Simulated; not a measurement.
# MnSb: parallel and opposed starts, part 2 of 2

Wanted: the moments of MnSb and the energy of each order that was tried.

Plane-wave spin-polarised DFT; first run at PBEsol; each input names its own settings.

So far, largest site moment (μB): step 2 (order 1, typed as ferro ++) 3.41; step 3 (start 2: antiferro +−) 3.35; step 4 (start 3: antiferro q=(0,1/2,0) +−−+) 3.39.

The database entry behind the starting cell differs from later determinations by our own check (a about 0.5 % long), so it need not match the best structure at ambient conditions.

### 5. Start 4: antiferro q=(0,0,1/2) +−+−

Level of this step: PBEsol; plane-wave spin-polarised DFT, collinear, PAW, self-consistent single point; PAW set soft_1.

A self-consistent run from these starting moments shows which magnetic state they lead to.

This order needs a doubled cell of 8 atoms.

This run holds the same structure in another cell (b 8.300 → 4.150 Å, c 5.780 → 11.560 Å).

input.yaml reads:

```yaml
crystal:
  lattice:
    - [4.15, 0.0, 0.0]
    - [-2.075, 3.5940054257, 0.0]
    - [0.0, 0.0, 11.56]
  atoms:
    - { symbol: Mn, position: [0.0, 0.0, 0.0], spin: 3.5 }
    - { symbol: Mn, position: [0.0, 0.0, 0.5], spin: -3.5 }
    - { symbol: Mn, position: [0.0, 0.0, 0.25], spin: 3.5 }
    - { symbol: Mn, position: [0.0, 0.0, 0.75], spin: -3.5 }
    - { symbol: Sb, position: [0.3333333333, 0.6666666667, 0.125] }
    - { symbol: Sb, position: [0.3333333333, 0.6666666667, 0.625] }
    - { symbol: Sb, position: [0.6666666667, 0.3333333333, 0.375] }
    - { symbol: Sb, position: [0.6666666667, 0.3333333333, 0.875] }
magnetization:
  spin_polarized: true
kpoints:
  mp_grid: { grid: [12, 12, 4] }
hamiltonian:
  xc: pbesol
  pseudopotentials: { kind: paw, paw: { folder: soft_1 }, xc_functional: pbe }
scf:
  occupations: { method: fermi_dirac, width: 0.1 }
  lower_state_search: "off"
checkpoint:
  write: ground.run
  compress: false
  write_wavefunctions: false
  write_every: 100000
```

The run is started by

```
dft run input.yaml --threads 4 --pin off --max-ram 8192MiB --backend cpu --events-out ev --progress --plain --runs-dir out
```

Numbers of over 12 decimals in the logs are rounded to 6 here.

Log:

```text
[...]
Crystal: 8 atoms, lattice volume = 172.419 Å³
Basis set: ecut = 420 eV, 3345 PW (Γ)
Bands: 81, of which v1, the nominal top of the filled ones, is band 60 counted from 1 (59 counted from 0)
Symmetry: 12 space group operations
[...]
k-points: 57 of 576 (time reversal used)
[...]
Starting moments: Σ|m| = 14 μB on 4 of 8 sites
[...]
Per-site moments (μB) at R_I (Å): [(3.346126, 1.154179), (-3.346126, 1.154179), (3.346126, 1.154179), (-3.346126, 1.154179), (-0.116934, 1.154179), (0.116934, 1.154179), (2.0699317521381844e-16, 1.154179), (-2.618314497583501e-17, 1.154179)]
Free energy (F): -41106.898753 eV
[...]
Internal energy: -41106.710551 eV  (E = F + TS)
E sigma→0 (E₀):  -41106.804652 eV
Entropy (-TS):   -0.188202 eV (-23.525 meV/atom)
Fermi energy:    12.026522 eV
[...]
[key lines of the parts left out:]
SCF converged after 11 iterations
Magnetization: 0.0000 μB (60.0000 up, 60.0000 down)
```

Wall time 23 s (4 threads of Arm Neoverse V1, shared host); peak memory 1.2 GiB; 91 s of CPU time.

The run ends antiferromagnetic, with moments up to 3.35 μB, 21.0 meV an atom above the first run in free energy.

### 6. Start 5: antiferro q=(0,1/2,1/2) +−+−

A self-consistent run from these starting moments shows which magnetic state they lead to.

This order needs a doubled cell of 8 atoms.

This run holds the same structure in another cell (b 4.150 → 8.300 Å, c 11.560 → 7.116 Å, α 90.0 → 54.3°, β 90.0 → 107.0°).

input.yaml, the sections that differ from step 5:

```yaml
crystal:
  lattice:
    - [4.15, 0.0, 0.0]
    - [-4.15, 7.1880108514, 0.0]
    - [-2.075, 3.5940054257, 5.78]
  atoms:
    - { symbol: Mn, position: [0.0, 0.0, 0.0], spin: 3.5 }
    - { symbol: Mn, position: [0.0, 0.5, 0.0], spin: -3.5 }
    - { symbol: Mn, position: [0.0, 0.75, 0.5], spin: 3.5 }
    - { symbol: Mn, position: [0.0, 0.25, 0.5], spin: -3.5 }
    - { symbol: Sb, position: [0.3333333333, 0.2083333333, 0.25] }
    - { symbol: Sb, position: [0.3333333333, 0.7083333333, 0.25] }
    - { symbol: Sb, position: [0.6666666667, 0.7916666666, 0.75] }
    - { symbol: Sb, position: [0.6666666667, 0.2916666666, 0.75] }
kpoints:
  mp_grid: { grid: [11, 11, 11] }
# magnetization, hamiltonian, scf, checkpoint: as in step 5
```

Log:

```text
[...]
Crystal: 8 atoms, lattice volume = 172.419 Å³
Basis set: ecut = 420 eV, 3353 PW (Γ)
Bands: 81, of which v1, the nominal top of the filled ones, is band 60 counted from 1 (59 counted from 0)
Symmetry: 4 space group operations
[...]
k-points: 216 of 1331 (time reversal used)
[...]
Starting moments: Σ|m| = 14 μB on 4 of 8 sites
[...]
Per-site moments (μB) at R_I (Å): [(3.307035, 1.154179), (-3.307035, 1.154179), (3.307035, 1.154179), (-3.307035, 1.154179), (0.034546, 1.154179), (-0.034546, 1.154179), (2.1106004674574358e-16, 1.154179), (-2.490274350298581e-16, 1.154179)]
Free energy (F): -41106.639086 eV
[...]
Internal energy: -41106.424117 eV  (E = F + TS)
E sigma→0 (E₀):  -41106.531602 eV
Entropy (-TS):   -0.214969 eV (-26.871 meV/atom)
Fermi energy:    11.930417 eV
[...]
[key lines of the parts left out:]
SCF converged after 11 iterations
Magnetization: 0.0000 μB (60.0000 up, 60.0000 down)
```

Elapsed: 74 s, on 4 threads; peak memory 3 GiB.

The run ends antiferromagnetic, with moments up to 3.31 μB, 53.5 meV an atom above the first run in free energy.

### 7. Ranking

Lowest of the starts tried; no proof of the ground state. Ranking, by row:

| typed order | final state | order kept | energy over the lowest (meV an atom) | energy (meV a magnetic atom) | largest moment (μB) | net moment (μB a cell) | atoms |
| --- | --- | --- | --- | --- | --- | --- | --- |
| ferro ++ | ferromagnetic | yes | 0 | 0 | 3.412 | 6.687 | 4 |
| antiferro q=(0,0,1/2) +-+- | antiferromagnetic | yes | 21.01 | 42.02 | 3.346 | 0 | 8 |
| antiferro q=(0,1/2,0) +--+ | antiferromagnetic | yes | 49.03 | 98.05 | 3.386 | 0 | 8 |
| antiferro +- | antiferromagnetic | yes | 50.7 | 101.4 | 3.347 | 0 | 4 |
| antiferro q=(0,1/2,1/2) +-+- | antiferromagnetic | yes | 53.47 | 106.9 | 3.307 | 0 | 8 |

### 8. Against a Heisenberg model

Couplings from a run on the lowest state (constrained moments), the nearest shells, then any above a tenth of the largest J:

| pair | distance (Å) | mean J (meV) | range within the shell (meV) |
| --- | --- | --- | --- |
| Mn–Mn | 2.89 | 15.5 | 0 |
| Mn–Mn | 4.15 | 5.55 | 0 |
| Mn–Mn | 5.06 | -0.0846 | 0 |
| Mn–Mn | 5.78 | -4.62 | 0 |
| Mn–Mn | 7.12 | 0.286 | 0 |
| Mn–Mn | 7.19 | -0.764 | 0 |
| Mn–Mn | 7.75 | 1.71 | 0 |
| Mn–Mn | 8.30 | 0.253 | 0 |

With E = −Σ J e·e over ordered pairs, summed pair by pair out to 11.35 Å, the orders cost (meV a magnetic atom):

| typed order | self-consistent | from the couplings |
| --- | --- | --- |
| ferro ++ | 0.0 | 0.0 |
| antiferro q=(0,0,1/2) +-+- | 42.0 | 62.6 |
| antiferro q=(0,1/2,0) +--+ | 98.1 | 121.7 |
| antiferro +- | 101.4 | 85.5 |
| antiferro q=(0,1/2,1/2) +-+- | 106.9 | 79.2 |

### 9. Results

| Item | Value |
| --- | --- |
| lowest state found | ferromagnetic (typed ferro ++) |
| largest site moment in that state | 3.41 μB |
| net moment a cell in that state | 6.69 μB |
| next state | antiferromagnetic, 42.0 meV a magnetic atom higher |

In words: Of the runs that finished, the ferromagnetic state from the start «ferro ++» lies lowest, with moments up to 3.41 μB, 42 meV a magnetic atom below the next, an antiferromagnetic state. The moments on Mn change by no more than 4 % between the orders, so they keep their size. The couplings rank the orders otherwise than the self-consistent runs; why was not tested.

To bear in mind: The k meshes of the cells are not all equivalent, which blurs small differences. Only free energies at a smearing of 0.1 eV are compared; with states at the Fermi level the differences shift at zero width. Only 5 distinct end states were reached, which is no proof of the ground state: further patterns and wavevectors are not in the ranking. The cell is a database entry; whether it is the phase that this substance takes at low temperature was not checked, so the results belong to this structure alone. The program's own search for lower states was off in the run that this rests on.

[Logs and program files are shortened in this print: banners, set-up blocks, solver, clock and traceback lines can be left out without a mark of their own.]

[Logs are printed without paths, hosts, clocks, repeated set-up lines and the standing remarks that a program may print on its own settings, such as how far it seeks lower states.]

[Hosts, paths, dates, database ids (printed as entryN), source tags and the programs' standing remarks are cut or masked in the printed files.]

[Where a cell is said to come from a database of computed structures, the database is the Materials Project.]
